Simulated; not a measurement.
# Meshes and cutoff for the phonons of TlCl (Fm-3m), part 2 of 2

Aim: how dense must the meshes and how high the cutoff be for the phonons of TlCl (Fm-3m)?

DFT LDA, scalar-relativistic, plane waves, PAW; PAW set soft_1.

So far. Step 11 (Another k mesh, q mesh 2×2×2): The highest optical mode at the zone centre (no LO-TO term) is 89.5 cm⁻¹, +0.0 cm⁻¹ against the base run. Step 12 (Another k mesh, k-mesh 12×12×12, q mesh 2×2×2): The highest optical mode at the zone centre (no LO-TO term) is 89.5 cm⁻¹, +0.0 cm⁻¹ against the base run. The relaxed cell has a = 6.197 Å (conventional setting).

### 13. Side by side

Times are for 4 threads of Intel Xeon Platinum 8488C (Sapphire Rapids), shared host. The series side by side:

| no. | k-mesh | lowest mode on the q mesh (acoustic modes at Γ apart) (cm⁻¹) | highest frequency on the path or at a solved wavevector (cm⁻¹) | time | memory (GiB) |
| --- | --- | --- | --- | --- | --- |
| 1 | 6×6×6 | -16.55 | 166.4 | 11 s | 0.64 |
| 2 | 8×8×8 | -13.51 | 166.5 | 17 s | 0.77 |
| 3 | 12×12×12 | -13 | 166.5 | 42 s | 1.4 |

The runs together. Table of phonon density of states by wavenumber; read off at these points; values in 1/cm⁻¹/cell:

| wavenumber (cm⁻¹) | 6×6×6 | 8×8×8 | 12×12×12 |
| --- | --- | --- | --- |
| -17.0 | 0 | - | - |
| -13.0 | 0 | 0 | 0 |
| -7.0 | 3.0e-5 | 1.0e-5 | 1.0e-5 |
| -3.0 | 7.0e-5 | 4.0e-5 | 3.0e-5 |
| 3.0 | 2.0e-4 | 1.4e-4 | 1.3e-4 |
| 7.0 | 6.0e-4 | 4.0e-4 | 3.9e-4 |
| 13.0 | 0.00278 | 0.00237 | 0.00228 |
| 17.0 | 0.00652 | 0.00659 | 0.0066 |
| 23.0 | 0.0198 | 0.0193 | 0.0192 |
| 27.0 | 0.042 | 0.0413 | 0.0413 |
| 33.0 | 0.152 | 0.149 | 0.148 |
| 35.0 | 0.235 | 0.238 | 0.239 |
| 37.0 | 0.184 | 0.185 | 0.185 |
| 43.0 | 0.0132 | 0.0132 | 0.0132 |
| 47.0 | 0.0232 | 0.0233 | 0.0233 |
| 53.0 | 0.0408 | 0.0409 | 0.0409 |
| 55.0 | 0.0612 | 0.0615 | 0.0615 |
| 57.0 | 0.0545 | 0.0547 | 0.0548 |
| 63.0 | 0.0293 | 0.0293 | 0.0293 |
| 67.0 | 0.0162 | 0.0163 | 0.0163 |
| 73.0 | 0.00323 | 0.00298 | 0.00293 |
| 77.0 | 0.00472 | 0.00458 | 0.00456 |
| 83.0 | 0.0106 | 0.0101 | 0.00997 |
| 87.0 | 0.0186 | 0.0183 | 0.0182 |
| 93.0 | 0.0366 | 0.0358 | 0.0357 |
| 97.0 | 0.0556 | 0.0560 | 0.0560 |
| 103.0 | 0.0753 | 0.0746 | 0.0746 |
| 105.0 | 0.0950 | 0.0945 | 0.0944 |
| 107.0 | 0.0882 | 0.0892 | 0.0893 |
| 113.0 | 0.0689 | 0.0695 | 0.0696 |
| 117.0 | 0.064 | 0.0644 | 0.0644 |
| 123.0 | 0.0352 | 0.0355 | 0.0356 |
| 127.0 | 0.0206 | 0.0208 | 0.0209 |
| 133.0 | 0.0132 | 0.0132 | 0.0132 |
| 137.0 | 0.0137 | 0.0138 | 0.0138 |
| 143.0 | 0.0149 | 0.0149 | 0.0149 |
| 147.0 | 0.0158 | 0.0158 | 0.0158 |
| 153.0 | 0.0177 | 0.0177 | 0.0177 |
| 157.0 | 0.0191 | 0.0191 | 0.0191 |
| 163.0 | 0.0228 | 0.0227 | 0.0227 |
| 167.0 | 3.1e-4 | 5.3e-4 | 5.3e-4 |

The runs together, line Cl. Table of partial phonon density of states, Cl by wavenumber; read off at these points; values in 1/cm⁻¹/cell:

| wavenumber (cm⁻¹) | 6×6×6 | 8×8×8 | 12×12×12 |
| --- | --- | --- | --- |
| -15.0 | 0 | - | - |
| -10.0 | 2.3e-4 | - | - |
| -5.0 | 1.1e-4 | 0 | 0 |
| 0.0 | 2.5e-5 | 7.3e-5 | 3.8e-5 |
| 5.0 | 4.6e-6 | 3.2e-4 | 3.3e-4 |
| 10.0 | 3.8e-4 | 2.2e-4 | 2.4e-4 |
| 15.0 | 6.7e-4 | 7.8e-4 | 7.8e-4 |
| 20.0 | 0.00249 | 0.00206 | 0.00200 |
| 25.0 | 0.00405 | 0.00419 | 0.00421 |
| 30.0 | 0.00705 | 0.00685 | 0.00683 |
| 33.3 | 0.00931 | 0.00915 | 0.00913 |
| 35.0 | 0.00889 | 0.00889 | 0.00889 |
| 40.0 | 0.004 | 0.00416 | 0.00418 |
| 45.0 | 0.00153 | 0.00149 | 0.00149 |
| 50.0 | 0.00177 | 0.00179 | 0.00179 |
| 55.0 | 0.00203 | 0.00201 | 0.00201 |
| 60.0 | 0.00121 | 0.00121 | 0.00121 |
| 65.0 | 3.7e-4 | 3.6e-4 | 3.6e-4 |
| 70.0 | 8.1e-4 | 7.4e-4 | 7.3e-4 |
| 75.0 | 0.00267 | 0.00261 | 0.00260 |
| 80.0 | 0.00548 | 0.00519 | 0.00516 |
| 85.0 | 0.0123 | 0.0120 | 0.0119 |
| 90.0 | 0.0236 | 0.0231 | 0.0231 |
| 95.0 | 0.0431 | 0.0421 | 0.0419 |
| 100.0 | 0.0572 | 0.0571 | 0.0570 |
| 105.0 | 0.0780 | 0.0783 | 0.0784 |
| 108.5 | 0.0829 | 0.0829 | 0.0829 |
| 110.0 | 0.0780 | 0.0787 | 0.0788 |
| 115.0 | 0.0616 | 0.0623 | 0.0624 |
| 120.0 | 0.0562 | 0.0563 | 0.0563 |
| 125.0 | 0.0251 | 0.0257 | 0.0258 |
| 130.0 | 0.0167 | 0.0166 | 0.0166 |
| 135.0 | 0.0128 | 0.0128 | 0.0129 |
| 140.0 | 0.0127 | 0.0127 | 0.0127 |
| 145.0 | 0.0182 | 0.0179 | 0.0179 |
| 150.0 | 0.0129 | 0.0131 | 0.0131 |
| 155.0 | 0.0196 | 0.0196 | 0.0196 |
| 156.2 | 0.0197 | 0.0196 | 0.0196 |
| 160.0 | 0.0179 | 0.0180 | 0.0180 |
| 165.0 | 0.0122 | 0.0120 | 0.0120 |
| 170.0 | 3.4e-4 | 4.2e-4 | 4.2e-4 |
| 175.0 | 0 | 0 | 0 |

### 14. Another cutoff, cutoff 170 eV, q mesh 2×2×2

The cutoff is set to 170 eV on a small fixed q mesh.

Contents of input.yaml:

```yaml
crystal:
  lattice:
    - [0.0, 3.0983648508, 3.0983648508]
    - [3.0983648508, 0.0, 3.0983648508]
    - [3.0983648508, 3.0983648508, 0.0]
  atoms:
    - { symbol: Tl, position: [0.0, 0.0, 0.0] }
    - { symbol: Cl, position: [0.5, 0.5, 0.5] }
kpoints:
  mp_grid: { grid: [8, 8, 8] }
hamiltonian:
  xc: lda
  pseudopotentials: { kind: paw, paw: { folder: soft_1 }, xc_functional: pbe }
scf:
  occupations: { method: fixed }
output:
  eigenvalues: true
phonons:
  method: dfpt
  qmesh: [2, 2, 2]
  temperatures: { t_max: 1000, t_step: 50 }
  qpath:
    path:
      - [[0.0, 0.0, 0.0], [0.5, 0.0, 0.5], [0.625, 0.25, 0.625]]
      - [[0.375, 0.375, 0.75], [0.0, 0.0, 0.0], [0.5, 0.5, 0.5], [0.5, 0.25, 0.75], [0.5, 0.0, 0.5]]
    npoints: 10
basis:
  ecutwfc: 170
```

On the command line:

```bash
dft run input.yaml --threads 4 --pin off --max-ram 10240MiB --backend cpu --events-out ev --progress --plain --runs-dir out
```

Elapsed: 5.7 s, on 4 threads of Intel Xeon Platinum 8488C (Sapphire Rapids), shared host; peak memory 0.56 GiB; 18 s of CPU time.

The run finished; it serves as a test, and its numbers are not taken as the result.

### 15. Another cutoff, cutoff 230 eV, q mesh 2×2×2

The cutoff is set to 230 eV on a small fixed q mesh.

Edit input.yaml of step 14 so:

```diff
@@ -27,2 +27,2 @@
 basis:
-  ecutwfc: 170
+  ecutwfc: 230
```

The job ended after 6.8 s (4 threads; peak memory 0.59 GiB).

The run finished; it serves as a test, and its numbers are not taken as the result.

### 16. Another cutoff, cutoff 290 eV, q mesh 2×2×2

The cutoff is set to 290 eV on a small fixed q mesh.

Edit input.yaml of step 15 so:

```diff
@@ -27,2 +27,2 @@
 basis:
-  ecutwfc: 230
+  ecutwfc: 290
```

Elapsed: 8.5 s, on 4 threads; peak memory 0.61 GiB.

The run finished; it serves as a test, and its numbers are not taken as the result.

### 17. Another cutoff, cutoff 360 eV, q mesh 2×2×2

The cutoff is set to 360 eV on a small fixed q mesh.

Edit input.yaml of step 16 so:

```diff
@@ -27,2 +27,2 @@
 basis:
-  ecutwfc: 290
+  ecutwfc: 360
```

Run time: 10 s. Hardware: 4 threads; peak memory 0.68 GiB; 38 s of CPU time.

Frequencies (cm⁻¹) solved at each irreducible wavevector; negative means imaginary. Frequencies by wavevector, by row:

| q in reciprocal lattice units | star | mode 1 | mode 2 | mode 3 | mode 4 | mode 5 | mode 6 |
| --- | --- | --- | --- | --- | --- | --- | --- |
| 0 0 0 | 1 | 0 | 0 | 0 | 89.5 | 89.5 | 89.5 |
| 0 0 -0.5 | 4 | 38.1 | 38.1 | 71.1 | 128.5 | 128.5 | 164.2 |
| 0 -0.5 -0.5 | 3 | -13.6 | 12.1 | 12.1 | 69.8 | 81.6 | 81.6 |

The highest optical mode at the zone centre (no LO-TO term) is 89.5 cm⁻¹, -0.1 cm⁻¹ against the base run.

### 18. Another cutoff, cutoff 550 eV, q mesh 2×2×2

The cutoff is set to 550 eV on a small fixed q mesh.

Edit input.yaml of step 17 so:

```diff
@@ -27,2 +27,2 @@
 basis:
-  ecutwfc: 360
+  ecutwfc: 550
```

Run time: 24 s. Hardware: 4 threads; peak memory 0.84 GiB; 89 s of CPU time.

The highest optical mode at the zone centre (no LO-TO term) is 89.5 cm⁻¹, -0.0 cm⁻¹ against the base run.

### 19. What came out

```yaml
highest_optical_mode_at_the_zone_centre_no_lo_to_term_k_mesh_2x2x2: -87.6 cm⁻¹
highest_optical_mode_at_the_zone_centre_no_lo_to_term_k_mesh_4x4x4: 85.9 cm⁻¹
highest_optical_mode_at_the_zone_centre_no_lo_to_term_k_mesh_6x6x6: 89.3 cm⁻¹
highest_optical_mode_at_the_zone_centre_no_lo_to_term_k_mesh_8x8x8: 89.5 cm⁻¹
highest_optical_mode_at_the_zone_centre_no_lo_to_term_k_mesh_12x12x12: 89.5 cm⁻¹
highest_optical_mode_at_the_zone_centre_no_lo_to_term_cutoff_170_ev: 76.1 cm⁻¹
highest_optical_mode_at_the_zone_centre_no_lo_to_term_cutoff_230_ev: 94.2 cm⁻¹
highest_optical_mode_at_the_zone_centre_no_lo_to_term_cutoff_290_ev: 89.0 cm⁻¹
highest_optical_mode_at_the_zone_centre_no_lo_to_term_cutoff_360_ev: 89.5 cm⁻¹
highest_optical_mode_at_the_zone_centre_no_lo_to_term_cutoff_550_ev: 89.5 cm⁻¹
```

**Reading.** The base run has imaginary modes (down to 14i cm⁻¹), and the series also tests whether they stay. Over the whole q mesh series, coarse runs included, the lowest frequency on the path runs from -47.3 to -13.0 cm⁻¹; from 4×4×4 on it stays within 0.5 cm⁻¹ of the finest run (6×6×6), against a tolerance of 1.0. The k mesh changes along this series too, so part of the change is its. Over the whole k mesh series, coarse runs included, the lowest mode on the q mesh (acoustic modes at Γ apart) runs from -177.9 to -13.0 cm⁻¹; from 8×8×8 on all solved modes stay within 0.5 cm⁻¹ of the finest run (12×12×12), against a tolerance of 1.6. Over the whole cutoff series, coarse runs included, the lowest mode on the q mesh (acoustic modes at Γ apart) runs from -14.6 to 14.7 cm⁻¹; from 290 eV on all solved modes stay within 1.1 cm⁻¹ of the finest run (550 eV), against a tolerance of 1.6. All runs share the cell relaxed at the base settings, which is not exactly at rest under another k mesh or cutoff. Spin-orbit coupling is left out, which can matter for the heavy elements here. The PAW files were made for PBE and serve the other functionals too. These are harmonic frequencies at zero temperature: anharmonic shifts, linewidths and thermal expansion are left out.

[Logs are printed without paths, hosts, clocks, repeated set-up lines and the standing remarks that a program may print on its own settings, such as how far it seeks lower states.]

[Hosts, paths, dates, database ids (printed as entryN), source tags and the programs' standing remarks are cut or masked in the printed files.]
